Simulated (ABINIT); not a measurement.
A series of runs on MgO (P6_3/mmc).

```cif
data_structure
_symmetry_space_group_name_H-M 'P 1'
_symmetry_Int_Tables_number 1
_cell_length_a 3.4864
_cell_length_b 3.4864
_cell_length_c 4.1780
_cell_angle_alpha 90.000
_cell_angle_beta 90.000
_cell_angle_gamma 120.000
_cell_volume 43.98
loop_
_atom_site_label
_atom_site_type_symbol
_atom_site_fract_x
_atom_site_fract_y
_atom_site_fract_z
_atom_site_occupancy
Mg1 Mg 0.66667 0.33333 0.75000 1
Mg2 Mg 0.33333 0.66667 0.25000 1
O3 O 0.66667 0.33333 0.25000 1
O4 O 0.33333 0.66667 0.75000 1
```

The cell and positions are those that the Materials Project relaxed with its own functionals (PBE, PBE+U or r2SCAN), kept fixed. This is not the form that MgO usually takes at ambient conditions.

G0W0 on PBEsol (3×3×4 mesh, Godby-Needs plasmon pole), bands and screening cutoff raised together. Program: ABINIT 10.8.3.

```csv
run,1000 / bands,G0W0 gap (eV)
"785 bands, screening to 466.9 eV",1.274,5.733
"534 bands, screening to 359.2 eV",1.873,5.694
"237 bands, screening to 203.5 eV",4.219,5.549
"155 bands, screening to 149.7 eV",6.452,5.433
```

Question: Fit the values against 1000 / bands by a straight line and predict the withheld run, 353 bands, screening to 269.4 eV (1000 / bands = 2.833). How good is the prediction?

Least squares: the means are x = 3.454 and y = 5.602 eV; Σ(x − x̄)(y − ȳ) = -0.9782 and Σ(x − x̄)² = 16.83, so the slope is -0.05814.

G0W0: 5.803 −0.0581 x eV, with an r.m.s. residual of 0.005 eV. It predicts 5.638 eV; the run gave 5.630 eV, a miss of −0.008 eV, 3 % of the range of the series. The prediction is good.

The intercept estimates the gap at the basis limit on this mesh.

Limits: not at the basis limit; coarse k mesh.

Wall times in the study that this comes from, which may hold more runs than are used here (ABINIT, PBEsol, MgO, 4 atoms, cutoff 38 Ha), all on 4 MPI ranks of Arm Neoverse V2, shared host:

| run | k-mesh | bands | screening cutoff | frequencies | wall time |
| --- | --- | --- | --- | --- | --- |
| SCF | 6×6×6 | – | – | – | 18 s |
| states at fixed density | 3×3×4 | 1140 | – | – | 96 s |
| screening | 3×3×4 | 155 | 5.5 Ha | plasmon pole | 30 s |
| G0W0 self-energy | 3×3×4 | 155 | 5.5 Ha | plasmon pole | 7.4 s |
| screening | 3×3×4 | 237 | 7.5 Ha | plasmon pole | 61 s |
| G0W0 self-energy | 3×3×4 | 237 | 7.5 Ha | plasmon pole | 20 s |
| screening | 3×3×4 | 353 | 9.9 Ha | plasmon pole | 2.9 min |
| G0W0 self-energy | 3×3×4 | 353 | 9.9 Ha | plasmon pole | 67 s |
| screening | 3×3×4 | 534 | 13.2 Ha | plasmon pole | 7.2 min |
| G0W0 self-energy | 3×3×4 | 534 | 13.2 Ha | plasmon pole | 4.1 min |
| screening | 3×3×4 | 785 | 17.2 Ha | plasmon pole | 19 min |
| G0W0 self-energy | 3×3×4 | 785 | 17.2 Ha | plasmon pole | 12 min |

Each time is that of one step. Some steps read the files of earlier runs, which need not all be listed here.

[Paths, hosts, dates, memory and timing lines, banners, echoed tables and standing remarks are left out of the program output.]

[Logs are printed without paths, hosts, clocks, repeated set-up lines and the standing remarks that a program may print on its own settings, such as how far it seeks lower states.]

[Runs of the session that timed out or met a known fault of the program may be left out.]

[Hosts, paths, dates, database ids (printed as entryN), source tags and the programs' standing remarks are cut or masked in the printed files.]

[G0W0 gaps are taken among the corrected bands and points alone; a level outside them can change the order at an edge.]

[Where the unnamed code stands beside ABINIT at settings called matched, ABINIT's density can come from a denser mesh and the files from another edition; pairs whose starting gaps differed by over 0.03 eV were left out, so agreement reads better than it is.]
